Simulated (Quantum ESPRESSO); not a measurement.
# Bands by layer and vacuum level of the (001) face of hcp Ru (4-atom slab)

Wanted: the bands by layer, the work function or ionisation potential, and valence spectra of the (001) face of hcp Ru (4-atom slab).

From the literature, measured:
- Core-level shift, Ru 3d5/2 SCLS, clean surface, second layer S2 against bulk, fit strategy (ii): 127 meV (high-resolution synchrotron XPS; clean single crystal in UHV, below 130 K). “Surface Core Level Shifts of Clean and Oxygen Covered Ru(0001)”, 2001, arxiv:cond-mat/0102350.
- Band energy, upward dispersing band B around Gamma relative to Fermi level: -6 eV (ARPES, 40 eV photons; clean single-crystal surface; 300 K; Rounded band position; surface has residual carbon contamination). “Electronic band structure of ultimately thin silicon oxide on Ru(0001)”, 2019, arxiv:1902.04514.
- Core-level shift, Ru 3d5/2 first-layer atoms (RuS1) relative to bulk: -390 meV (high-resolution XPS; clean Ru(0001) single crystal; 300 K). “Photoemission Investigation of Oxygen Intercalated Epitaxial Graphene on Ru(0001)”, 2018, arxiv:1802.00075.

Method: DFT, PBEsol, plane waves, ultrasoft GBRV pseudopotentials, scalar-relativistic, in Quantum ESPRESSO 7.5.

### 1. The starting structure

The cell holds 4 atoms: 4 Ru. Cell: a = 2.706 Å, b = 2.706 Å, c = 20.421 Å, α = 90.0°, β = 90.0°, γ = 60.0°. It derives from Ru. How the cell was made: stoichiometric; both faces alike; layers: 4. Regions: L1, 1 atom (1 Ru); L2, 1 atom (1 Ru); L3, 1 atom (1 Ru); rest, 1 atom (1 Ru). Vacuum lies along c.

### 2. Relaxing the atoms

The cut or typed positions aren't at rest, and spectra shift with geometry, so the relaxation comes first. 2 atoms are held to stand for the bulk.

Input file relax.in:

```
&control
  calculation = 'relax'
  prefix = 'pes'
  outdir = './tmp'
  pseudo_dir = './pp'
  tprnfor = .true.
  nstep = 45
  forc_conv_thr = 0.00117
/
&system
  ibrav = 0
  nat = 4
  ntyp = 1
  ecutwfc = 40.0
  ecutrho = 200.0
  occupations = 'smearing'
  nbnd = 40
  smearing = 'fd'
  degauss = 0.00367
/
&electrons
  conv_thr = 2.4e-08
  mixing_beta = 0.3
  electron_maxstep = 120
  mixing_mode = 'local-TF'
/
&ions
/
ATOMIC_SPECIES
Ru 101.0700 ru_pbesol_v1.2.uspp.F.UPF
CELL_PARAMETERS angstrom
 2.706000000 0.000000000 0.000000000
 1.353000000 2.343464743 0.000000000
 0.000000000 0.000000000 20.421338000
ATOMIC_POSITIONS crystal
Ru 0.000000000 0.000000000 0.657221285
Ru 0.666666667 0.666666667 0.552407095 0 0 0
Ru 0.000000000 0.000000000 0.447592905 0 0 0
Ru 0.666666667 0.666666667 0.342778715
K_POINTS automatic
12 12 1 0 0 0
```

Launch:

```sh
$ OMP_NUM_THREADS=1 mpirun -n 4 pw.x -nk 4 -in relax.in > relax.out
```

Log:

```text
Program PWSCF v.7.5 starts

     This program is part of the open-source Quantum ESPRESSO suite
     for quantum simulation of materials; please cite
         "P. Giannozzi et al., J. Phys.:Condens. Matter 21 395502 (2009);
         "P. Giannozzi et al., J. Phys.:Condens. Matter 29 465901 (2017);
         "P. Giannozzi et al., J. Chem. Phys. 152 154105 (2020);
          URL
     in publications or presentations arising from this work. More details at

     Parallel version (MPI & OpenMP), running on       4 processor cores
     Number of MPI processes:                 4
     Threads/MPI process:                     1

     MPI processes distributed on     1 nodes
     803668 MiB available memory on the printing compute node when the environment starts

     Current dimensions of program PWSCF are:
     Max number of different atomic species (ntypx) = 10
     Max number of k-points (npk) =  40000
     Max angular momentum in pseudopotentials (lmaxx) =  4
     Message from routine setup:
     using ibrav=0 with symmetry is DISCOURAGED, use correct ibrav instead

     K-points division:     npool     =       4
     Subspace diagonalization in iterative solution of the eigenvalue problem:
     a serial algorithm will be used

     G-vector sticks info
     --------------------
     sticks:   dense  smooth     PW     G-vecs:    dense   smooth      PW
     Sum         361     295     91                41837    29957    5591

     Using Slab Decomposition

     bravais-lattice index     =            0
     lattice parameter (alat)  =       5.1136  a.u.
     unit-cell volume          =     873.9106 (a.u.)^3
     number of atoms/cell      =            4
     number of atomic types    =            1
     number of electrons       =        64.00
     number of Kohn-Sham states=           40
     kinetic-energy cutoff     =      40.0000  Ry
     charge density cutoff     =     200.0000  Ry
     scf convergence threshold =      2.4E-08
     mixing beta               =       0.3000
     number of iterations used =            8  local-TF  mixing
     energy convergence thresh.=      1.0E-04
     force convergence thresh. =      1.2E-03
     Exchange-correlation= SLA  PW   PSX  PSC
                           (   1   4  10   8   0   0   0)
     nstep                     =           45

     celldm(1)=   5.113599  celldm(2)=   0.000000  celldm(3)=   0.000000
     celldm(4)=   0.000000  celldm(5)=   0.000000  celldm(6)=   0.000000

     crystal axes: (cart. coord. in units of alat)
               a(1) = (   1.000000   0.000000   0.000000 )
               a(2) = (   0.500000   0.866025   0.000000 )
               a(3) = (   0.000000   0.000000   7.546688 )

     reciprocal axes: (cart. coord. in units 2 pi/alat)
               b(1) = (  1.000000 -0.577350  0.000000 )
               b(2) = (  0.000000  1.154701  0.000000 )
               b(3) = (  0.000000  0.000000  0.132508 )

     PseudoPot. # 1 for Ru read from file:
     ./pp/ru_pbesol_v1.2.uspp.F.UPF
     Pseudo is Ultrasoft + core correction, Zval = 16.0
     Generated by new atomic code, or converted to UPF format
     Using radial grid of  967 points,  6 beta functions with:
                l(1) =   0
                l(2) =   0
                l(3) =   1
                l(4) =   1
                l(5) =   2
                l(6) =   2
     Q(r) pseudized with  8 coefficients,  rinner =    1.300   1.300   1.300
                                                       1.300   1.300

     atomic species   valence    mass     pseudopotential
     Ru               16.00   101.07000     Ru( 1.00)

     12 Sym. Ops., with inversion, found ( 6 have fractional translation)

   Cartesian axes

     site n.     atom                  positions (alat units)
         1        Ru     tau(   1) = (   0.0000000   0.0000000   4.9598441  )
         2        Ru     tau(   2) = (   1.0000000   0.5773503   4.1688441  )
         3        Ru     tau(   3) = (   0.0000000   0.0000000   3.3778441  )
         4        Ru     tau(   4) = (   1.0000000   0.5773503   2.5868440  )

     number of k points=    19  Fermi-Dirac smearing, width (Ry)=  0.0037
                       cart. coord. in units 2pi/alat
        k(    1) = (   0.0000000   0.0000000   0.0000000), wk =   0.0138889
        k(    2) = (   0.0000000   0.0962250   0.0000000), wk =   0.0833333
        k(    3) = (   0.0000000   0.1924501   0.0000000), wk =   0.0833333
        k(    4) = (   0.0000000   0.2886751   0.0000000), wk =   0.0833333
        k(    5) = (   0.0000000   0.3849002   0.0000000), wk =   0.0833333
        k(    6) = (   0.0000000   0.4811252   0.0000000), wk =   0.0833333
        k(    7) = (   0.0000000  -0.5773503   0.0000000), wk =   0.0416667
        k(    8) = (   0.0833333   0.1443376   0.0000000), wk =   0.0833333
        k(    9) = (   0.0833333   0.2405626   0.0000000), wk =   0.1666667
        k(   10) = (   0.0833333   0.3367877   0.0000000), wk =   0.1666667
        k(   11) = (   0.0833333   0.4330127   0.0000000), wk =   0.1666667
        k(   12) = (   0.0833333  -0.6254628   0.0000000), wk =   0.1666667
        k(   13) = (   0.1666667   0.2886751   0.0000000), wk =   0.0833333
        k(   14) = (   0.1666667   0.3849002   0.0000000), wk =   0.1666667
        k(   15) = (   0.1666667  -0.6735753   0.0000000), wk =   0.1666667
        k(   16) = (   0.1666667  -0.5773503   0.0000000), wk =   0.0833333
        k(   17) = (   0.2500000  -0.7216878   0.0000000), wk =   0.0833333
        k(   18) = (   0.2500000  -0.6254628   0.0000000), wk =   0.1666667
        k(   19) = (   0.3333333  -0.5773503   0.0000000), wk =   0.0277778

     Dense  grid:    41837 G-vectors     FFT dimensions: (  24,  24, 180)

     Smooth grid:    29957 G-vectors     FFT dimensions: (  24,  24, 160)

     Estimated max dynamical RAM per process >      74.95 MB

     Estimated total dynamical RAM >     269.15 MB

     Initial potential from superposition of free atoms

     starting charge      59.9999, renormalised to      64.0000

     negative rho (up, down):  3.114E-01 0.000E+00
     Starting wfcs are   52 randomized atomic wfcs

     total cpu time spent up to now is        2.5 secs

     per-process dynamical memory:    47.3 Mb

     Self-consistent Calculation

     iteration #  1     ecut=    40.00 Ry     beta= 0.30
     Davidson diagonalization with overlap
     ethr =  1.00E-02,  avg # of iterations =  3.9

     negative rho (up, down):  3.156E-01 0.000E+00

     total cpu time spent up to now is        3.8 secs

     total energy              =    -777.70872451 Ry
     estimated scf accuracy    <       7.06612941 Ry

[...]
energy             new  =    -776.8099491309 Ry

     CASE: energy            _new < energy            _old

     new trust radius        =       0.0037490683 bohr
     new conv_thr            =       0.0000000002 Ry

ATOMIC_POSITIONS (crystal)
Ru               0.0000000000        0.0000000000        0.6525520081
Ru               0.6666666670        0.6666666670        0.5524070950    0   0   0
Ru               0.0000000000        0.0000000000        0.4475929050    0   0   0
Ru               0.6666666670        0.6666666670        0.3474479919

     XML data file
     NEW-OLD atomic charge density approx. for the potential

[...]
per-process dynamical memory:    88.0 Mb

     Self-consistent Calculation

[...]
total energy              =    -776.80994810 Ry
[...]
iteration #  4     ecut=    40.00 Ry     beta= 0.30
     Davidson diagonalization with overlap
     ethr =  7.59E-08,  avg # of iterations =  2.1

[...]
total cpu time spent up to now is       83.0 secs

     total energy              =    -776.80995231 Ry
     estimated scf accuracy    <       0.00000134 Ry

     iteration #  5     ecut=    40.00 Ry     beta= 0.30
     Davidson diagonalization with overlap
     ethr =  2.09E-09,  avg # of iterations =  2.6

     negative rho (up, down):  3.040E-01 0.000E+00

     total cpu time spent up to now is       84.1 secs

     total energy              =    -776.80995238 Ry
     estimated scf accuracy    <       0.00000079 Ry

     iteration #  6     ecut=    40.00 Ry     beta= 0.30
     Davidson diagonalization with overlap
     ethr =  1.23E-09,  avg # of iterations =  1.9

     negative rho (up, down):  3.040E-01 0.000E+00

     total cpu time spent up to now is       85.1 secs

     total energy              =    -776.80995226 Ry
     estimated scf accuracy    <       0.00000033 Ry

     iteration #  7     ecut=    40.00 Ry     beta= 0.30
     Davidson diagonalization with overlap
     ethr =  5.22E-10,  avg # of iterations =  2.0

     negative rho (up, down):  3.040E-01 0.000E+00

     total cpu time spent up to now is       86.1 secs

     total energy              =    -776.80995225 Ry
     estimated scf accuracy    <       0.00000014 Ry

     iteration #  8     ecut=    40.00 Ry     beta= 0.30
     Davidson diagonalization with overlap
     ethr =  2.19E-10,  avg # of iterations =  1.7

     negative rho (up, down):  3.040E-01 0.000E+00

     total cpu time spent up to now is       87.1 secs

     total energy              =    -776.80995226 Ry
     estimated scf accuracy    <       0.00000001 Ry

     iteration #  9     ecut=    40.00 Ry     beta= 0.30
     Davidson diagonalization with overlap
     ethr =  1.87E-11,  avg # of iterations =  2.3

     negative rho (up, down):  3.040E-01 0.000E+00

     total cpu time spent up to now is       88.1 secs

     total energy              =    -776.80995227 Ry
     estimated scf accuracy    <          1.9E-09 Ry

     iteration # 10     ecut=    40.00 Ry     beta= 0.30
     Davidson diagonalization with overlap
     ethr =  2.98E-12,  avg # of iterations =  2.1

     negative rho (up, down):  3.040E-01 0.000E+00

     total cpu time spent up to now is       89.2 secs

     total energy              =    -776.80995227 Ry
     estimated scf accuracy    <          3.6E-10 Ry

     iteration # 11     ecut=    40.00 Ry     beta= 0.30
     Davidson diagonalization with overlap
     ethr =  5.56E-13,  avg # of iterations =  2.4

     negative rho (up, down):  3.040E-01 0.000E+00

     total cpu time spent up to now is       90.2 secs

     End of self-consistent calculation

[...]
k = 0.0000 0.3849 0.0000 (  3755 PWs)   bands (ev):

[...]
k = 0.0000 0.4811 0.0000 (  3747 PWs)   bands (ev):

[...]
k = 0.0000-0.5774 0.0000 (  3762 PWs)   bands (ev):

[...]
k = 0.0833 0.1443 0.0000 (  3701 PWs)   bands (ev):

[...]
k = 0.0833 0.2406 0.0000 (  3708 PWs)   bands (ev):

[...]
k = 0.0833 0.3368 0.0000 (  3731 PWs)   bands (ev):

[...]
k = 0.0833 0.4330 0.0000 (  3753 PWs)   bands (ev):

[...]
k = 0.0833-0.6255 0.0000 (  3744 PWs)   bands (ev):

[...]
k = 0.1667 0.2887 0.0000 (  3717 PWs)   bands (ev):

[...]
k = 0.1667 0.3849 0.0000 (  3747 PWs)   bands (ev):

[...]
k = 0.1667-0.6736 0.0000 (  3748 PWs)   bands (ev):

[...]
k = 0.1667-0.5774 0.0000 (  3747 PWs)   bands (ev):

[...]
k = 0.2500-0.7217 0.0000 (  3743 PWs)   bands (ev):

[...]
k = 0.2500-0.6255 0.0000 (  3728 PWs)   bands (ev):

[...]
1.4548   1.8824   2.2433   2.4283   2.7645   2.8924   3.4276   3.9345
     4.0230   4.6930   4.8557   5.2334   5.3571   5.7088   6.5240   7.6137
     7.6167   7.9956   8.2948   8.5597  12.6320  13.4500  14.2012  14.5471

          k = 0.3333-0.5774 0.0000 (  3723 PWs)   bands (ev):

   -66.0385 -66.0385 -65.5824 -65.5824 -36.4411 -36.4411 -36.3797 -36.2086
   -36.1333 -36.1333 -35.7691 -35.7564 -35.6702 -35.6702 -35.5489 -35.5489
     1.5108   2.3089   2.3089   2.4563   2.9634   2.9634   3.0095   4.2386
     4.2386   4.7039   4.8486   4.8486   4.9058   5.8214   6.5049   7.7114
     7.7114   7.8717   8.1903   8.1903  14.4626  14.4626  14.5182  15.3974

     the Fermi energy is     7.0036 ev

!    total energy              =    -776.80995227 Ry
     estimated scf accuracy    <          6.6E-11 Ry
     smearing contrib. (-TS)   =      -0.00294792 Ry
     internal energy E=F+TS    =    -776.80700434 Ry

     The total energy is F=E-TS. E is the sum of the following terms:
     one-electron contribution =   -5386.35069565 Ry
     hartree contribution      =    2701.41635062 Ry
     xc contribution           =    -102.88672459 Ry
     ewald contribution        =    2011.01406528 Ry

     convergence has been achieved in  11 iterations

     negative rho (up, down):  3.040E-01 0.000E+00

     Forces acting on atoms (cartesian axes, Ry/au):

     atom    1 type  1   force =     0.00000000    0.00000000   -0.00004355
     atom    2 type  1   force =     0.00000000    0.00000000   -0.00577360
     atom    3 type  1   force =     0.00000000    0.00000000    0.00577360
     atom    4 type  1   force =     0.00000000    0.00000000    0.00004355

     Total force =     0.000062     Total SCF correction =     0.000090
     SCF correction compared to forces is large: reduce conv_thr to get better values
     Energy error            =      3.1E-06 Ry
     Gradient error          =      4.4E-05 Ry/Bohr

     bfgs converged in   6 scf cycles and   5 bfgs steps
     (criteria: energy <  1.0E-04 Ry, force <  1.2E-03 Ry/Bohr)

     End of BFGS Geometry Optimization

     Final energy             =    -776.8099522654 Ry

     File ./tmp/pes.bfgs deleted, as requested
Begin final coordinates

ATOMIC_POSITIONS (crystal)
Ru               0.0000000000        0.0000000000        0.6525520081
Ru               0.6666666670        0.6666666670        0.5524070950    0   0   0
Ru               0.0000000000        0.0000000000        0.4475929050    0   0   0
Ru               0.6666666670        0.6666666670        0.3474479919
End final coordinates

     XML data file, charge density, pseudopotentials, collected wavefunctions

     Called by init_run:

     Called by electrons:

     Called by c_bands:

     Called by *egterg:

     Called by h_psi:
                                        0.00s GPU  (    1444 calls)

     General routines

     Parallel routines

=------------------------------------------------------------------------------=
   JOB DONE.
=------------------------------------------------------------------------------=
```

It took 91 s on 4 MPI ranks of Intel Xeon Platinum 8488C (Sapphire Rapids), shared host; 6.1 min of CPU time.

Relaxation path:

```tsv
step	energy less that of the first step (eV)	largest force (eV/Å)
1	0.0000	0.9652
2	-0.0349	0.7910
3	-0.0651	0.5842
4	-0.0923	0.2399
5	-0.0973	0.1648
6	-0.0974	0.1484
```

The atoms that moved most (Å):

```tsv
atom	dx	dy	dz	length
Ru1	0.000	0.000	-0.095	0.095
Ru4	0.000	0.000	0.095	0.095
```

This step gave:

* free energy: -10569.0378 eV
* Fermi energy: 7.004 eV

The relaxation ends 24 meV an atom lower, with a reported largest force of 0.15 eV/Å.

(Part 1 of 4 ends here.)

[Logs are printed without paths, hosts, clocks, repeated set-up lines and the standing remarks that a program may print on its own settings, such as how far it seeks lower states.]

[Hosts, paths, dates, database ids (printed as entryN), source tags and the programs' standing remarks are cut or masked in the printed files.]

[Maps of the electrostatic potential energy from the unnamed code leave out the sawtooth potential of an applied field or a dipole correction, so their vacuum need not be flat; work functions include it.]
